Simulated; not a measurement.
# C_Mg (−1) in a 72-atom cell of MgF2 (P4_2/mnm), part 2 of 2

One charge state (−1) of a substitutional impurity in MgF2 (P4_2/mnm), run in a cell of 72 host atoms with 1 Mg taken out and 1 C put in.

Plane-wave PAW DFT, PBEsol; relaxation and single points of a defect supercell at fixed charge in a uniform background.

So far: Set-up; Relaxing the atoms, PBEsol.

## 2. Relaxing the atoms, PBEsol (continued)

Level of this step: plane-wave PAW DFT, PBEsol; relaxation of all atoms of a defect supercell at fixed charge in a uniform background; PAW set soft_1.

Relaxation path:

```csv
step,energy less that of the first step (eV),largest force component (eV/Å)
1,0.0000,1.7820
2,-1.1468,0.8616
3,-1.7419,0.6192
4,-1.8597,0.4077
5,-1.9269,0.1404
6,-1.9353,0.0779
7,-1.9407,0.1065
8,-1.9711,0.3312
9,-2.0232,0.2811
10,-2.0836,0.3551
11,-2.1005,0.3215
12,-2.1176,0.1997
13,-2.1384,0.1135
14,-2.1448,0.0678
15,-2.1476,0.0668
16,-2.1491,0.0162
17,-2.1491,0.0161
```

The atoms that moved most (Å, from the sites as typed, ahead of the random displacement, the mean shift of all atoms taken out):

```csv
atom,dx,dy,dz,length
C68,-0.164,0.717,0.143,0.750
F28,-0.265,0.076,-0.557,0.621
F34,0.231,0.223,0.069,0.328
F54,0.142,-0.094,0.230,0.286
F29,-0.192,0.119,-0.056,0.233
F48,0.126,-0.040,-0.186,0.228
F71,-0.104,0.059,0.140,0.184
F27,-0.093,0.118,-0.039,0.155
```

The largest force component ends at 0.0161 eV/Å, within the tolerance of 0.02 eV/Å. The energy fell by 2.15 eV, counted from the randomly displaced start.

Neighbours of C68 at the end:

```csv
atom,distance (Å)
F34,1.602
F71,1.648
F28,2.465
F15,2.582
F54,2.660
F48,2.774
F33,2.897
Mg56,3.045
Mg31,3.067
```

Among the atoms that came to bonding distance: F34–C68 1.60 Å (from 2.00).

## 3. Single point

Defect states can disperse in a cell of this size, so the energy is taken again at a 2×2×2 shifted mesh, on the relaxed structure. This run also reports how far each state near the gap is spread, and the spin density at the nuclei.

The sampling is now a 2×2×2 shifted mesh.

Input file qm1_M1.point/input.yaml:

```yaml
crystal:
  checkpoint: "../qm1_M1.relax.run"
  host: checkpoint
total_charge: -1
basis:
  ecutwfc: 420
  xc_grid: 2
hamiltonian:
  xc: pbesol
  pseudopotentials: { kind: paw, paw: { folder: soft_1 }, xc_functional: pbe }
kpoints:
  mp_grid: { grid: [2, 2, 2], shift: [0.5, 0.5, 0.5] }
magnetization:
  spin_polarized: true
  initial_magnetization: 1
  spin_locking: { lock_magnetization: hard }
scf:
  occupations: { method: fermi_dirac, width: 0.01 }
  max_iter: 100
output:
  forces: true
  eigenvalues: true
  charged_corrections:
    epsilon: [2.03, 2.03, 2.06]
    static_epsilon: [5.73, 5.73, 4.84]
    defect_position: [0.5, 0.5, 0.666667]
  eigenstates: { localisation: true }
  populations: true
  efg: {}
  band_densities: [{ bands: [v1, v1] }, { bands: [c1, c1] }]
  write_density: true
  write_potential: true
  volumetric_format: npy
checkpoint:
  read: "../qm1_M1.relax.run"
  write: "../qm1_M1.point.run"
  compress: false
  write_wavefunctions: false
  write_every: 100000
```

On the command line:

```bash
> dft run input.yaml --threads 4 --pin off --max-ram 15073MiB --backend cpu --events-out ev --progress --plain --runs-dir out
```

Numbers of over 12 decimals in the logs are rounded to 6 here.

The program printed:

```text
[...]
crystal.checkpoint: the structure is that of <dir>, a `relax` run, at its step 17: its result, under pbesol at a charge of -1 e; 72 atoms read, 0 with a starting moment; crystal.structure_sha256 for this input is
[...]
Crystal: 72 atoms, lattice volume = 791.292 Å³
Basis set: ecut = 420 eV, 15483 PW (Γ), exchange–correlation on 128×128×128 points (8 copies of the dense FFT grid, shifted against one another)
Bands: 358, of which v1, the nominal top of the filled ones, is band 286 counted from 1 (285 counted from 0)
Symmetry: 1 space group operations
[...]
k-points: 4 of 8 (time reversal used)
[...]
Starting moments: Σ|m| = 1 μB on 72 of 72 sites; this step starts from the density that it was given
[...]
SCF iter   3: F=-82746.484193 eV  HF=-82746.484193 eV  |F-HF|=3.94e-8  |Δ(HF+E_count)|=   7.99e-7  Δρ=1.79e-6 (↑1.79e-6 ↓1.62e-6)  dr2=3.45e-8  dr2_m=1.18e-9  M=1.000 μB ∫|m|=1.057 μB  ethr=1.75e-11  ⟨swp⟩=9.2  Hψ=18722  notcnv=0
SCF 1 converged in 3 iterations: F = -82746.484193 eV  dr2 = 3.45e-8
[...]
SCF converged after 3 iterations
Magnetization: 1.0000 μB (286.0000 up, 285.0000 down)
Absolute magnetization: 1.0596 μB (∫|ρ↑−ρ↓|, with the PAW one-centre terms)
[...]
Per-site moments (μB) at R_I (Å): [(-1.5716859480745569e-6, 0.805567), (9.45003102864545e-7, 0.815623), (8.09019462156003e-6, 0.824957), [... 69 left out ...]
Free energy (F): -82746.484193 eV
[...]
Internal energy: -82746.484193 eV  (E = F + TS)
E sigma→0 (E₀):  -82746.484193 eV
Fermi energy:    7.679486 (↑ 7.986540, ↓ 6.457520) eV
[...]
--- Forces (eV/Å), atoms counted from 1 ---
  atom   1  Mg    -0.00123292    -0.00086516     0.00183575
  atom   2  Mg    -0.00331307     0.00131570    -0.00028537
  [... 12 atoms left out ...]
  atom  15  F     -0.00166534    -0.00549065    -0.00042997
  [... 12 atoms left out ...]
  atom  28  F      0.00152938    -0.00515563     0.00760473
  [... 5 atoms left out ...]
  atom  34  F     -0.00185336    -0.00098650    -0.00655287
  atom  35  F      0.00153221    -0.00003221     0.00095527
  [... 12 atoms left out ...]
  atom  48  F     -0.00167402    -0.00140588     0.00070947
  [... 5 atoms left out ...]
  atom  54  F     -0.00245629     0.00341448    -0.00039203
  [... 1 atom left out ...]
  atom  56  Mg     0.00435500    -0.00525444     0.01643693
  [... 5 atoms left out ...]
  atom  62  Mg     0.00315111     0.00415955     0.00378832
  [... 5 atoms left out ...]
  atom  68  C      0.00423749     0.01143759    -0.00655576
  [... 2 atoms left out ...]
  atom  71  F     -0.00893676    -0.00419229    -0.00111664
  [... 1 atom left out ...]
  max |Σ_I F_I| component: 4.07e-5 eV/Å
--- PAW observables at the nuclei: V_zz in 10²¹ V/m², potentials from the cell's mean, atoms counted from 1 ---
  [... 28 lines on atoms farther from the defect left out ...]
  atom  15  F  V_zz =    +3.706733   η = 0.5773   by run symmetry: allowed
            electrostatic potential = -736.904182 V   contact ρ = 3115.382832 e/Å³   contact ρ_s (e/Å³): all electrons +0.050526, valence +0.059547
  [... 24 lines on atoms farther from the defect left out ...]
  atom  28  F  V_zz =    +5.878938   η = 0.2123   by run symmetry: allowed
[...]
atom  34  F  V_zz =   +13.881593   η = 0.4235   by run symmetry: allowed
[...]
atom  35  F  V_zz =    -5.194827   η = 0.3481   by run symmetry: allowed
[...]
atom  48  F  V_zz =    +5.162945   η = 0.2463   by run symmetry: allowed
[...]
atom  54  F  V_zz =    +5.308534   η = 0.1312   by run symmetry: allowed
[...]
atom  56  Mg V_zz =    -1.785372   η = 0.3472   by run symmetry: allowed
[...]
atom  62  Mg V_zz =    -1.327968   η = 0.5584   by run symmetry: allowed
[...]
atom  68  C  V_zz =    -9.701965   η = 0.2328   by run symmetry: allowed
[...]
atom  71  F  V_zz =   +14.452254   η = 0.5292   by run symmetry: allowed
[...]
F Makov-Payne    = n/a  (the rows are of the electrons' constant alone; dft place-levels tells what screens the charge)
[...]
--- Band table (eV; the first three rows and the last of 8) ---
[...]
[... further k-points left out ...]
--- Löwdin populations: 72 sites ---
  site symbol       q [e]    m [muB]
     0     Mg      8.3465     0.0000
     1     Mg      8.3461     0.0000
  [... 12 atoms left out ...]
    14      F      7.7669     0.0036
  [... 12 atoms left out ...]
    27      F      7.7686     0.0113
  [... 5 atoms left out ...]
    33      F      7.4226     0.0160
    34      F      7.7751     0.0011
  [... 12 atoms left out ...]
    47      F      7.7822     0.0023
  [... 5 atoms left out ...]
    53      F      7.7821     0.0125
  [... 1 atom left out ...]
    55     Mg      8.3476    -0.0007
  [... 5 atoms left out ...]
    61     Mg      8.3447    -0.0006
  [... 5 atoms left out ...]
    67      C      3.8988     0.9209
  [... 2 atoms left out ...]
    70      F      7.4596     0.0165
  [... 1 atom left out ...]
  spilling = 0.004343 (of n_electrons = 571.000000)
--- Band densities, each state counted as filled ---
  window                                       electrons  max residual (eV)  cut levels
  bands: [v1, v1]                    1.000000 + 1.000000             9.5e-5           0
  bands: [c1, c1]                    1.000000 + 1.000000             4.5e-5           0
```

Elapsed: 3.1 min, on 4 threads of Arm Neoverse V1, shared host; peak memory 5.3 GiB; 12 min of CPU time.

In the SCF lines HF is the Harris–Foulkes energy and dr2 the Hartree energy of the density residual, in eV; the loop may stop once dr2 is under the threshold and the program's other checks hold. Hψ counts applications of the Hamiltonian.

Under PBEsol at a 2×2×2 shifted mesh the largest force component on this structure is 0.02 eV/Å.

From eigenstates.tsv, first k-point; energies on the run's zero. The participation number counts the atoms that a state is spread over, of 72; bands count from 0.

```csv
spin,band,energy (eV),occupation,participation,largest share on,share
down,279,2.416,1.00,5.8,F15,0.28
down,280,2.532,1.00,4.1,F15,0.35
down,281,2.557,1.00,3.6,F48,0.47
down,282,2.577,1.00,2.4,F28,0.63
down,283,2.708,1.00,3.2,F48,0.46
down,284,4.133,1.00,3.8,C68,0.45
down,285,8.787,0.00,1.8,C68,0.73
down,286,9.566,0.00,47.4,C68,0.09
down,287,10.109,0.00,4.5,C68,0.45
down,288,10.433,0.00,4.6,C68,0.44
down,289,10.879,0.00,59.1,F58,0.03
up,280,2.519,1.00,4.7,F15,0.29
up,281,2.536,1.00,2.8,F48,0.57
up,282,2.567,1.00,2.4,F28,0.63
up,283,2.701,1.00,3.1,F48,0.46
up,284,3.605,1.00,4.8,C68,0.35
up,285,6.576,1.00,1.7,C68,0.75
up,286,9.384,0.00,6.9,C68,0.35
up,287,9.771,0.00,6.7,C68,0.37
up,288,9.989,0.00,5.2,C68,0.41
up,289,10.845,0.00,58.7,F58,0.03
up,290,10.992,0.00,47.7,C68,0.07
```

Under PBEsol at the first k-point of a 2×2×2 shifted mesh, the highest filled state is spin up, spread over 2 of 72 atoms, and the lowest empty one, 2.21 eV above it, is spin down, spread over 2 of 72 atoms.

Löwdin populations of the atoms near the centre, and their excess over far atoms of the same element, which can also hold differences between inequivalent host sites (the log counts sites from 0):

```csv
atom,distance from the centre (Å),electrons,excess
C68,0.75,3.899,-
F71,1.96,7.460,-0.318
F34,2.08,7.423,-0.355
F15,2.12,7.767,-0.011
F48,2.22,7.782,0.004
F54,2.28,7.782,0.004
F28,2.59,7.769,-0.009
Mg62,3.05,8.345,-0.002
```

The largest moments in the atoms' spheres: C68 0.44, F34 0.02, F71 0.02, F54 0.01, F28 0.01, F33 0.01 μB.

Isotropic hyperfine couplings from the contact spin densities (Fermi contact term with core polarisation, no dipolar part), the largest:

```csv
atom,isotope,distance from the centre (Å),contact spin density (e/Å³),A (MHz)
F54,19F,2.28,0.199,123.8
F28,19F,2.59,0.140,87.0
F33,19F,3.61,0.118,73.7
C68,13C,0.75,0.377,62.9
F15,19F,2.12,0.0505,31.5
F34,19F,2.08,0.0319,19.9
F48,19F,2.22,0.0250,15.6
F35,19F,3.52,0.0228,14.2
F71,19F,1.96,0.0166,10.4
F22,19F,4.66,0.00436,2.7
```

Spin density in the ab plane at fractional z = 0.667, through the centre, with atoms of Mg and F and C within 0.45 Å of it.

Ten even steps from '0' (-0.01 e/Å³) to '9' (0.63 e/Å³), each cell a mean:
```
00000000000000000000000000
00000000000000000000000000
00000000000000000000000000
00000000000000000000000000
00000000000000000000000000
00000000000000000000000000
00000000000000000000000000
00000000001231001000000000
00000000002694000000000000
00000000001693000000000000
00000000000047300000000000
00000000000035300000000000
00000000000011100000000000
00000000000000000000000000
00000000000000000000000000
00000000000000000000000000
00000000000000000000000000
00000000000000000000000000
00000000000000000000000000
00000000000000000000000000
00000000000000000000000000
00000000000000000000000000
00000000000000000000000000
00000000000000000000000000
```
Columns run along a (9.3 Å), rows up along b (9.3 Å). Atoms in or near the plane, at fractional coordinates: Mg at (0.00, 0.00), F at (0.34, 0.34), F at (0.15, 0.15), Mg at (0.00, 0.50), F at (0.34, 0.86), F at (0.15, 0.65), Mg at (0.50, 0.00), F at (0.85, 0.34), F at (0.66, 0.15), C at (0.48, 0.58), F at (0.84, 0.84), F at (0.64, 0.66).

Electrostatic potential energy in the ab plane at fractional z = 0.667, through the centre, with atoms of Mg and F and C within 0.45 Å of it. With pseudopotentials it is smooth inside the atoms' cores, unlike the true potential.

Ten even steps from '0' (-50 eV) to '9' (12 eV), each cell a mean:
```
02789999998400278999999840
46899999768755689999988875
88999996224888899999733588
99999995214899999999611389
99999998547999999999733699
99999999999999999999988999
99966899999999985589999999
99621489999988841259999999
99621489999745742269999999
78855799998300576689999987
14789999998411699999999863
00689999999866899999999840
01689999999999999999999850
35899999999999999999998875
88999997447999999999943488
99999995125999999999721279
99999996337999999999842489
99999999889999999999988899
99977899999999997789999999
99622599999999973248999999
99511499999998962138999999
78744799999877785469999887
14889999998611378999999862
01689999998300068999999730
```
Columns run along a (9.3 Å; values clipped at the 3rd and 97th percentile), rows up along b (9.3 Å). Atoms in or near the plane, at fractional coordinates: Mg at (0.00, 0.00), F at (0.34, 0.34), F at (0.15, 0.15), Mg at (0.00, 0.50), F at (0.34, 0.86), F at (0.15, 0.65), Mg at (0.50, 0.00), F at (0.85, 0.34), F at (0.66, 0.15), C at (0.48, 0.58), F at (0.84, 0.84), F at (0.64, 0.66).

Valence density in the ab plane at fractional z = 0.667, through the centre, with atoms of Mg and F and C within 0.45 Å of it. It is the smooth field of the valence electrons, not physical close to the nuclei.

Ten steps, logarithmic in the rise over the least value, from '_' (0 e/Å³) to '@' (22 e/Å³), each cell a mean:
```
%%++..__________......--##%%**..______________..==%%
--..__________::====--..::--..__________..----::..--
____________..==####++::______________..--**##++::__
____________::++##%%**::______________..==%%%%**--__
____________..--++**==..______________..--****++::__
______..........::::..________............----::____
____::==++--..______________..--++++--..____________
__..==##%%++::______....::..::++####++..____________
__..==##%%**::______..--------++####==..____________
....--++++==..______::======----====::..____________
**==..::::..________::--====--......____________..++
@@##::______________..::----::..________________==%%
@@**..________________........________________..--%%
==::__________..----..__________________..::--::::--
____________..==****==..________________::++##++--..
____________::++%%%%++::______________..--##%%##==..
____________::==####==..______________..--**##**--__
______........::----::__________......__..----::..__
____::====::........__________..--==--..____..______
__..==####++::______________..--**##**--____________
__::++%%%%++::______________..==##%%**--..__________
....--++**--..__________......--++**==::__________..
**--..::::..__________::**##==..::::..__________::**
@@**..________________==@@@@##..________________++@@
```
Columns run along a (9.3 Å), rows up along b (9.3 Å). Atoms in or near the plane, at fractional coordinates: Mg at (0.00, 0.00), F at (0.34, 0.34), F at (0.15, 0.15), Mg at (0.00, 0.50), F at (0.34, 0.86), F at (0.15, 0.65), Mg at (0.50, 0.00), F at (0.85, 0.34), F at (0.66, 0.15), C at (0.48, 0.58), F at (0.84, 0.84), F at (0.64, 0.66).

From the caveats of place-levels on the PBEsol run of this state at a 2×2×2 shifted mesh, each cut to its opening words:

- charge −1 (1 μB): its alignment with the host at atomic sites is doubtful: the mean over the far sites moves by +0.0514 eV from their farther parts to their nearer, more than [...]
- charge −1 (1 μB): its displacements don't fall off away from the defect: farther atoms stand 0.032 Å off the host's places
- charge −1 (1 μB): flagged: stability check not made

## 4. Summary of results

```json
{
 "charge": "−1",
 "total moment": "1.00 μB, locked in the input",
 "energy gained in the first finished relaxation of this state as set up": "2.15 eV, from the randomly displaced start",
 "largest displacement from the ideal sites": "0.75 Å",
 "neighbours of C68": "F 1.60, F 1.65, F 2.47, F 2.58, F 2.66, F 2.77 Å",
 "correction by place-levels, image charge and alignment (PBEsol)": "0.52 eV",
 "move of C68 off its site": "0.75 Å",
 "highest filled state at the first k-point": "spin up, spread over 2 of 72 atoms",
 "lowest empty state at the first k-point": "2.21 eV above it, spin down, spread over 2 of 72 atoms",
 "largest contact hyperfine coupling": "124 MHz (19F, F54)"
}
```

What this shows: At charge −1 the cell relaxes by 2.15 eV from its start (a figure that depends in part on that start) in its first finished relaxation; after the last one (PBEsol) atoms stand up to 0.75 Å from the ideal sites; at the first k-point the highest filled state is spread over 2 of 72 atoms and the lowest empty one lies 2.21 eV above it. place-levels (PBEsol) holds charge −1 at 1 μB, and puts (0/−1) at 5.05 eV above the valence top, with a gap of 6.89 eV. The energy fell by 2.149 eV from the randomly displaced start; against the sites as typed, C68 ends farthest off, by 0.75 Å, once the mean shift is taken out. C68 ends 0.75 Å from where it was put, so the defect's name tells the start alone. Against a neutral run at the same places, place-levels reads the difference in charge as narrow (1.03 Å where it is widest against the cell, wide from 1.59 Å); the carrier so read can be that of either run. Limits: PBEsol makes the gap too small and tends to spread out bound carriers.

[Logs are printed without paths, hosts, clocks, repeated set-up lines and the standing remarks that a program may print on its own settings, such as how far it seeks lower states.]

[Hosts, paths, dates, database ids (printed as entryN), source tags and the programs' standing remarks are cut or masked in the printed files.]

[A defect's name tells the site on which it was built; relaxed atoms can leave that site.]

[For some hosts the program warned that the k-mesh of the response run may be too coarse for force constants and the static dielectric constant; such warnings are not shown here.]
